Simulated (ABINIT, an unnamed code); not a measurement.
# How the form of the self-energy moves the gap of K2NaInF6 (Fm-3m)

How much does the gap of K2NaInF6 (Fm-3m) depend on the approximation to the self-energy?

Program: ABINIT 10.8.3. Level of theory: PBEsol and many-body steps on it, plane waves. Results are calculated unless marked as measured.

### 1. The structure

The structure is cubic, space group Fm-3m (No. 225). Conventional cell: a = 8.732 Å, b = 8.732 Å, c = 8.732 Å, α = 90.00°, β = 90.00°, γ = 90.00°. Nearest to K lie 12 F at 3.09 Å. Na has 6 F at 2.27 Å nearest. In has 6 F at 2.10 Å nearest. Nearest to F lie 1 In at 2.10 Å and 1 Na at 2.27 Å and 4 K at 3.09 Å. Farther neighbours and most contacts between anions are not listed.

The cell and positions are those that the Materials Project relaxed with its own functionals (PBE, PBE+U or r2SCAN), kept fixed.

### 2. Empty states on the mesh, 2×2×2 mesh, 473 bands

This step: ABINIT 10.8.3; DFT, PBEsol, plane waves, norm-conserving pseudopotentials.

The sums over transitions need many empty states on a uniform mesh; this step solves for them.

Contents of run.abi:

```
acell 3*1.0 Angstrom
rprim 
  0.000000000000 4.365792000000 4.365792000000
  4.365792000000 0.000000000000 4.365792000000
  4.365792000000 4.365792000000 0.000000000000
ntypat 4
znucl 19 11 49 9
natom 10
typat 1 1 2 3 4 4 4 4 4 4
xred 
  0.750000000000 0.750000000000 0.750000000000
  0.250000000000 0.250000000000 0.250000000000
  0.500000000000 0.500000000000 0.500000000000
  0.000000000000 0.000000000000 0.000000000000
  0.759484000000 0.240516000000 0.240516000000
  0.240516000000 0.240516000000 0.759484000000
  0.240516000000 0.759484000000 0.759484000000
  0.240516000000 0.759484000000 0.240516000000
  0.759484000000 0.240516000000 0.759484000000
  0.759484000000 0.759484000000 0.240516000000
pp_dirpath "pseudos"
pseudos "K.upf, Na.upf, In.upf, F.upf"
ecut 38
ngkpt 2 2 2
nshiftk 1
shiftk 0 0 0
kptopt 1
chksymbreak 0
iscf -2
irdden 1
istwfk *1
nband 473
nbdbuf 42
tolwfr 1e-09
nstep 60
prtvol 0
indata_prefix "in"
outdata_prefix "out"
tmpdata_prefix "tmp"
```

Launch:

```bash
OMP_NUM_THREADS=2 mpirun -n 3 abinit run.abi > log
```

Numbers of over 12 decimals in the logs are rounded to 6 here.

The program printed:

```text
.Version 10.8.3 of ABINIT. v10.8.2 released Aug 2026.

 Symmetries : space group Fm -3 m (#225); Bravais cF (face-center cubic)
[... echo of the input left out ...]
== DATASET  1 ==================================================================
-   mpi_nproc: 3, omp_nthreads: 2 (-1 if OMP is not activated)

--- !DatasetInfo
iteration_state: {dtset: 1, }
dimensions: {natom: 10, nkpt: 3, mband: 473, nsppol: 1, nspinor: 1, nspden: 1, mpw: 12627, }
cutoff_energies: {ecut:  38.0, pawecutdg:  -1.0, }
[...]
3.79438    3.79533    3.79533    3.82546    3.82546    3.82550    3.83061    3.83062
   3.83071    3.83195    3.83201    3.85368    3.85812    3.87712    3.87945    3.88919
   3.89002
 prteigrs : prtvol=0 or 1, do not print more k-points.

== END DATASET(S) ==============================================================
================================================================================

 -outvars: echo values of variables after computation  --------
            nband         473
             nkpt           3
          spgroup         225
 [... the other variables as echoed above ...]

 Calculation completed.
```

Run time: 8.2 min. Hardware: 3 MPI ranks of Intel Xeon Platinum 8259CL at 2.50GHz (Skylake/Cascade Lake), shared host; peak memory 0.71 GiB.

This step gave:

| Property | Result |
| --- | --- |
| gap | 5.132 eV |
| k of the valence top | 0, 0, 0 |
| k of the conduction bottom | 0, 0, 0 |
| least direct gap | 5.132 eV |
| k points computed | 3 |
| lowest point of the top converged band, above the valence top | 98.7248 eV |

On this mesh the gap is 5.132 eV.

The density comes from a self-consistent run that is not shown.

### 3. Screening, 2×2×2 mesh, 202 bands, screening to 141.5 eV

The RPA dielectric matrix is built and inverted for each q.

This step: RPA screening on PBEsol, plane waves, norm-conserving pseudopotentials.

Edit run.abi of step 2 so:

```diff
@@ -28,10 +28,11 @@
 chksymbreak 0
-iscf -2
-irdden 1
 istwfk *1
-nband 473
-nbdbuf 42
-tolwfr 1e-09
-nstep 60
-prtvol 0
+occopt 1
+irdwfk 1
+optdriver 3
+nband 202
+ecuteps 5.2
+inclvkb 2
+awtr 1
+symchi 1
 indata_prefix "in"
```

Launch:

```bash
OMP_NUM_THREADS=1 mpirun -n 8 abinit run.abi > log
```

The program printed:

```text
.Version 10.8.3 of ABINIT. v10.8.2 released Aug 2026.

 Symmetries : space group Fm -3 m (#225); Bravais cF (face-center cubic)
[... echo of the input left out ...]
== DATASET  1 ==================================================================
-   mpi_nproc: 8, omp_nthreads: 1 (-1 if OMP is not activated)

--- !DatasetInfo
iteration_state: {dtset: 1, }
dimensions: {natom: 10, nkpt: 3, mband: 202, nsppol: 1, nspinor: 1, nspden: 1, mpw: 12627, }
cutoff_energies: {ecut:  38.0, pawecutdg:  -1.0, }
electrons: {nelect:   9.00000000E+01, charge:   0.00000000E+00, occopt:   1.00000000E+00, tsmear:   1.00000000E-02, }

 SCREENING: Calculation of the susceptibility and dielectric matrices

 Based on a program developped by R.W. Godby, V. Olevano, G. Onida, and L. Reining.
 Incorporated in ABINIT by V. Olevano, G.-M. Rignanese, and M. Torrent.
.Using double precision arithmetic ; gwpc =  8

[... cell and pseudopotentials left out ...]
--------------------------------------------------------------------------------

 ==== K-mesh for the wavefunctions ====
 Number of points in the irreducible wedge :     3
[... list of points left out ...]
 Together with 48 symmetry operations and time-reversal symmetry
 yields     8 points in the full Brillouin Zone.

 ==== Q-mesh for the screening function ====
 Number of points in the irreducible wedge :     3
[... list of points left out ...]
 Together with 48 symmetry operations and time-reversal symmetry
 yields     8 points in the full Brillouin Zone.

 setmesh: FFT mesh size selected  =    45x   45x   45
          total number of points  =        91125

 vcoul_init : cutoff-mode = AUXILIARY_FUNCTION
 q-points for optical limit:   1
     1)      0.000010    0.000020    0.000030

- screening: taking advantage of time-reversal symmetry
- Maximum band index for partially occupied states nbvw = 45
- Remaining bands to be divided among processors   nbcw = 157
- Number of bands treated by each node ~19

 Number of electrons calculated from density =   90.0000; Expected =   90.0000
 average of density, n =  0.080136
 r_s =    1.4389
 omega_plasma =   27.3067 [eV]

 calculating chi0 at frequencies [eV] :
  1    0.000000E+00    0.000000E+00
  2    0.000000E+00    2.730669E+01

--------------------------------------------------------------------------------
  q-point number  1        q = ( 0.000000, 0.000000, 0.000000) [r.l.u.]
--------------------------------------------------------------------------------
[... chi0 elements left out ...]
 For q-point:  0.000010 0.000020 0.000030
  dielectric constant =   1.9829
  dielectric constant without local fields =   2.1688

  Average fulfillment of the sum rule on Im[epsilon] for q-point    1 :     43.06  [%]
[... wings left out ...]
  q-point number  2        q = ( 0.500000, 0.000000, 0.000000) [r.l.u.]
--------------------------------------------------------------------------------
[... chi0 elements left out ...]
  Average fulfillment of the sum rule on Im[epsilon] for q-point    2 :     47.50  [%]

 [... 1 further q-points ...]
```

It took 81 s on 8 MPI ranks; peak memory 4.6 GiB; 11 min of CPU time.

This step gave:

```yaml
eps_infinity_with_local_fields_on_this_mesh_along_the_program_s_q_direction: 1.983
the_same_without_local_fields: 2.169
plasma_frequency: 27.31 eV
plane_waves_in_the_screening_matrix: 609
```

Local fields lower ε∞ by 9 %. On a Γ-centred mesh this coarse the value itself is usually too large, while a short band sum pulls it down.

### 4. G0W0, Godby-Needs plasmon pole

The self-energy is evaluated for the states that the input lists, and the levels follow from it, in one-shot runs by the linearised quasiparticle equation.

This step: G0W0 on PBEsol, plane waves, norm-conserving pseudopotentials.

Edit run.abi of step 3 so:

```diff
@@ -31,8 +31,15 @@
 irdwfk 1
-optdriver 3
+optdriver 4
 nband 202
+gwcalctyp 0
+ecutsigx 38
+symsigma 1
+nkptgw 1
+kptgw 
+  0.0000000000 0.0000000000 0.0000000000
+bdgw 
+  43 49
 ecuteps 5.2
-inclvkb 2
-awtr 1
-symchi 1
+irdscr 1
+ppmodel 1
 indata_prefix "in"
```

The program printed:

```text
.Version 10.8.3 of ABINIT. v10.8.2 released Aug 2026.

 Symmetries : space group Fm -3 m (#225); Bravais cF (face-center cubic)
[... echo of the input left out ...]
== DATASET  1 ==================================================================
-   mpi_nproc: 8, omp_nthreads: 1 (-1 if OMP is not activated)

--- !DatasetInfo
iteration_state: {dtset: 1, }
dimensions: {natom: 10, nkpt: 3, mband: 202, nsppol: 1, nspinor: 1, nspden: 1, mpw: 12627, }
cutoff_energies: {ecut:  38.0, pawecutdg:  -1.0, }
electrons: {nelect:   9.00000000E+01, charge:   0.00000000E+00, occopt:   1.00000000E+00, tsmear:   1.00000000E-02, }

 SIGMA: Calculation of the GW corrections

 Based on a program developped by R.W. Godby, V. Olevano, G. Onida, and L. Reining.
 Incorporated in ABINIT by V. Olevano, G.-M. Rignanese, and M. Torrent.
.Using double precision arithmetic ; gwpc =  8

[... cell and pseudopotentials left out ...]
--------------------------------------------------------------------------------

 ==== K-mesh for the wavefunctions ====
 Number of points in the irreducible wedge :     3
[... list of points left out ...]
 Together with 48 symmetry operations and time-reversal symmetry
 yields     8 points in the full Brillouin Zone.

 ==== Q-mesh for screening function ====
 Number of points in the irreducible wedge :     3
[... list of points left out ...]
 Together with 48 symmetry operations and time-reversal symmetry
 yields     8 points in the full Brillouin Zone.

 vcoul_init : cutoff-mode = AUXILIARY_FUNCTION
 q-points for optical limit:   1
     1)      0.000010    0.000020    0.000030
 setmesh: FFT mesh size selected  =    72x   72x   72
          total number of points  =       373248

 Number of electrons calculated from density =   90.0000; Expected =   90.0000
 average of density, n =  0.080136
 r_s =    1.4389
 omega_plasma =   27.3067 [eV]

 === KS Band Gaps ===
  >>>> For spin  1
   Minimum direct gap =   5.1322 [eV], located at k-point      :   0.0000  0.0000  0.0000
   Fundamental gap    =   5.1322 [eV], Top of valence bands at :   0.0000  0.0000  0.0000
                                       Bottom of conduction at :   0.0000  0.0000  0.0000
 SIGMA fundamental parameters:
 PLASMON POLE MODEL  1
 number of plane-waves for SigmaX                12627
 number of plane-waves for SigmaC and W            609
 number of plane-waves for wavefunctions         12627
 number of bands                                   202
 number of independent spin polarizations            1
 number of spinorial components                      1
 number of k-points in IBZ                           3
 number of q-points in IBZ                           3
 number of symmetry operations                      48
 number of k-points in BZ                            8
 number of q-points in BZ                            8
 number of frequencies for dSigma/dE                 9
 frequency step for dSigma/dE [eV]                0.25
 number of omega for Sigma on real axis              0
 max omega for Sigma on real axis  [eV]           0.00
 zcut for avoiding poles [eV]                     0.10

 EPSILON^-1 parameters (SCR file):
 dimension of the eps^-1 matrix on file            609
 dimension of the eps^-1 matrix used               609
 number of plane-waves for wavefunctions         12627
 number of bands                                   202
 number of q-points in IBZ                           3
 number of frequencies                               2
 number of real frequencies                          1
 number of imag frequencies                          1

 matrix elements of self-energy operator (all in [eV])

 Perturbative Calculation

--- !SelfEnergy_ee
iteration_state: {dtset: 1, }
kpoint     : [   0.000,    0.000,    0.000, ]
spin       : 1
KS_gap     :    5.132
QP_gap     :    8.940
Delta_QP_KS:    3.808
data: !SigmaeeData |
     Band     E0 <VxcDFT>   SigX SigC(E0)      Z dSigC/dE  Sig(E)    E-E0       E
       43  -0.693 -22.294 -29.769   5.218   0.808  -0.238 -24.117  -1.823  -2.516
       44  -0.693 -22.294 -29.769   5.218   0.808  -0.238 -24.117  -1.823  -2.516
       45  -0.693 -22.294 -29.769   5.218   0.808  -0.238 -24.117  -1.823  -2.516
       46   4.439 -12.502  -8.051  -2.210   0.886  -0.129 -10.517   1.985   6.424
       47   8.677 -10.689  -5.399  -2.596   0.895  -0.118  -8.279   2.409  11.087
       48   8.677 -10.689  -5.399  -2.596   0.895  -0.118  -8.279   2.409  11.087
       49   8.677 -10.689  -5.399  -2.596   0.895  -0.118  -8.279   2.409  11.087

== END DATASET(S) ==============================================================
================================================================================

 -outvars: echo values of variables after computation  --------
           etotal      0.0000000000E+00
            nband         202
             nkpt           3
          spgroup         225
 [... the other variables as echoed above ...]

 Calculation completed.
```

The job ended after 21 s (8 MPI ranks; peak memory 3.9 GiB).

This step gave:

| Quantity | Value |
| --- | --- |
| G0W0 gap on the points computed | 8.940 eV |
| starting gap on the mesh | 5.132 eV |
| k of the valence top | 0, 0, 0 |
| k of the conduction bottom | 0, 0, 0 |
| Z at the valence top | 0.808 |
| Z at the conduction bottom | 0.886 |
| least direct G0W0 gap on the computed points | 8.940 eV |

The gap on the mesh goes from 5.13 eV to 8.94 eV, a correction of +3.81 eV.

### 5. G0W0, Engel-Farid plasmon pole

Edit run.abi of step 4 so:

```diff
@@ -43,3 +43,3 @@
 irdscr 1
-ppmodel 1
+ppmodel 4
 indata_prefix "in"
```

The program printed:

```text
.Version 10.8.3 of ABINIT. v10.8.2 released Aug 2026.

 Symmetries : space group Fm -3 m (#225); Bravais cF (face-center cubic)
[... echo of the input left out ...]
== DATASET  1 ==================================================================
-   mpi_nproc: 8, omp_nthreads: 1 (-1 if OMP is not activated)

--- !DatasetInfo
iteration_state: {dtset: 1, }
dimensions: {natom: 10, nkpt: 3, mband: 202, nsppol: 1, nspinor: 1, nspden: 1, mpw: 12627, }
cutoff_energies: {ecut:  38.0, pawecutdg:  -1.0, }
electrons: {nelect:   9.00000000E+01, charge:   0.00000000E+00, occopt:   1.00000000E+00, tsmear:   1.00000000E-02, }

 SIGMA: Calculation of the GW corrections

 Based on a program developped by R.W. Godby, V. Olevano, G. Onida, and L. Reining.
 Incorporated in ABINIT by V. Olevano, G.-M. Rignanese, and M. Torrent.
.Using double precision arithmetic ; gwpc =  8

[... cell and pseudopotentials left out ...]
--------------------------------------------------------------------------------

 ==== K-mesh for the wavefunctions ====
 Number of points in the irreducible wedge :     3
[... list of points left out ...]
 Together with 48 symmetry operations and time-reversal symmetry
 yields     8 points in the full Brillouin Zone.

 ==== Q-mesh for screening function ====
 Number of points in the irreducible wedge :     3
[... list of points left out ...]
 Together with 48 symmetry operations and time-reversal symmetry
 yields     8 points in the full Brillouin Zone.

 vcoul_init : cutoff-mode = AUXILIARY_FUNCTION
 q-points for optical limit:   1
     1)      0.000010    0.000020    0.000030
 setmesh: FFT mesh size selected  =    72x   72x   72
          total number of points  =       373248

 Number of electrons calculated from density =   90.0000; Expected =   90.0000
[...]
number of q-points in BZ                            8
 number of frequencies for dSigma/dE                 9
 frequency step for dSigma/dE [eV]                0.25
 number of omega for Sigma on real axis              0
 max omega for Sigma on real axis  [eV]           0.00
 zcut for avoiding poles [eV]                     0.10

 EPSILON^-1 parameters (SCR file):
 dimension of the eps^-1 matrix on file            609
 dimension of the eps^-1 matrix used               609
 number of plane-waves for wavefunctions         12627
 number of bands                                   202
 number of q-points in IBZ                           3
 number of frequencies                               2
 number of real frequencies                          1
 number of imag frequencies                          1

 matrix elements of self-energy operator (all in [eV])

 Perturbative Calculation

--- !SelfEnergy_ee
iteration_state: {dtset: 1, }
kpoint     : [   0.000,    0.000,    0.000, ]
spin       : 1
KS_gap     :    5.132
QP_gap     :    8.939
Delta_QP_KS:    3.806
data: !SigmaeeData |
     Band     E0 <VxcDFT>   SigX SigC(E0)      Z dSigC/dE  Sig(E)    E-E0       E
       43  -0.693 -22.294 -29.769   5.210   0.823  -0.215 -24.158  -1.864  -2.557
       44  -0.693 -22.294 -29.769   5.210   0.823  -0.215 -24.158  -1.864  -2.557
       45  -0.693 -22.294 -29.769   5.210   0.823  -0.215 -24.158  -1.864  -2.557
       46   4.439 -12.502  -8.051  -2.285   0.897  -0.115 -10.560   1.943   6.381
       47   8.677 -10.689  -5.399  -2.648   0.904  -0.106  -8.300   2.388  11.066
       48   8.677 -10.689  -5.399  -2.648   0.904  -0.106  -8.300   2.388  11.066
       49   8.677 -10.689  -5.399  -2.648   0.904  -0.106  -8.300   2.388  11.066

== END DATASET(S) ==============================================================
================================================================================

 -outvars: echo values of variables after computation  --------
           etotal      0.0000000000E+00
            nband         202
             nkpt           3
          spgroup         225
 [... the other variables as echoed above ...]

 Calculation completed.
```

Wall time 20 s (8 MPI ranks); peak memory 3.6 GiB.

This step gave:

* G0W0 gap on the points computed: 8.938 eV
* starting gap on the mesh: 5.132 eV
* k of the valence top: 0, 0, 0
* k of the conduction bottom: 0, 0, 0
* Z at the valence top: 0.823
* Z at the conduction bottom: 0.897
* least direct G0W0 gap on the computed points: 8.938 eV

Against G0W0 in ABINIT (2×2×2 mesh, 202 bands, screening to 141.5 eV, Godby-Needs plasmon pole), the gap moves by −0.002 eV.

### 6. G0W0, von der Linden-Horsch plasmon pole

Edit run.abi of step 5 so:

```diff
@@ -43,3 +43,3 @@
 irdscr 1
-ppmodel 4
+ppmodel 3
 indata_prefix "in"
```

The program printed:

```text
.Version 10.8.3 of ABINIT. v10.8.2 released Aug 2026.

 Symmetries : space group Fm -3 m (#225); Bravais cF (face-center cubic)
[... echo of the input left out ...]
== DATASET  1 ==================================================================
-   mpi_nproc: 8, omp_nthreads: 1 (-1 if OMP is not activated)

--- !DatasetInfo
iteration_state: {dtset: 1, }
dimensions: {natom: 10, nkpt: 3, mband: 202, nsppol: 1, nspinor: 1, nspden: 1, mpw: 12627, }
cutoff_energies: {ecut:  38.0, pawecutdg:  -1.0, }
[...]
47   8.677 -10.689  -5.399  -2.782   0.946  -0.057  -8.317   2.372  11.050
       48   8.677 -10.689  -5.399  -2.782   0.946  -0.057  -8.317   2.372  11.050
       49   8.677 -10.689  -5.399  -2.782   0.946  -0.057  -8.317   2.372  11.050

== END DATASET(S) ==============================================================
================================================================================

 -outvars: echo values of variables after computation  --------
           etotal      0.0000000000E+00
            nband         202
             nkpt           3
          spgroup         225
 [... the other variables as echoed above ...]

 Calculation completed.
```

The job ended after 24 s (8 MPI ranks; peak memory 3.8 GiB).

This step gave:

```
G0W0 gap on the points computed              : 9.206 eV
starting gap on the mesh                     : 5.132 eV
k of the valence top                         : 0, 0, 0
k of the conduction bottom                   : 0, 0, 0
least direct G0W0 gap on the computed points : 9.206 eV
```

Against G0W0 in ABINIT (2×2×2 mesh, 202 bands, screening to 141.5 eV, Godby-Needs plasmon pole), the gap moves by +0.266 eV.

[end of part 1 of 2]

[Paths, hosts, dates, memory and timing lines, banners, echoed tables and standing remarks are left out of the program output.]

[Logs are printed without paths, hosts, clocks, repeated set-up lines and the standing remarks that a program may print on its own settings, such as how far it seeks lower states.]

[Runs of the session that timed out or met a known fault of the program may be left out.]

[Hosts, paths, dates, database ids (printed as entryN), source tags and the programs' standing remarks are cut or masked in the printed files.]

[G0W0 gaps are taken among the corrected bands and points alone; a level outside them can change the order at an edge.]

[Where the unnamed code stands beside ABINIT at settings called matched, ABINIT's density can come from a denser mesh and the files from another edition; pairs whose starting gaps differed by over 0.03 eV were left out, so agreement reads better than it is.]
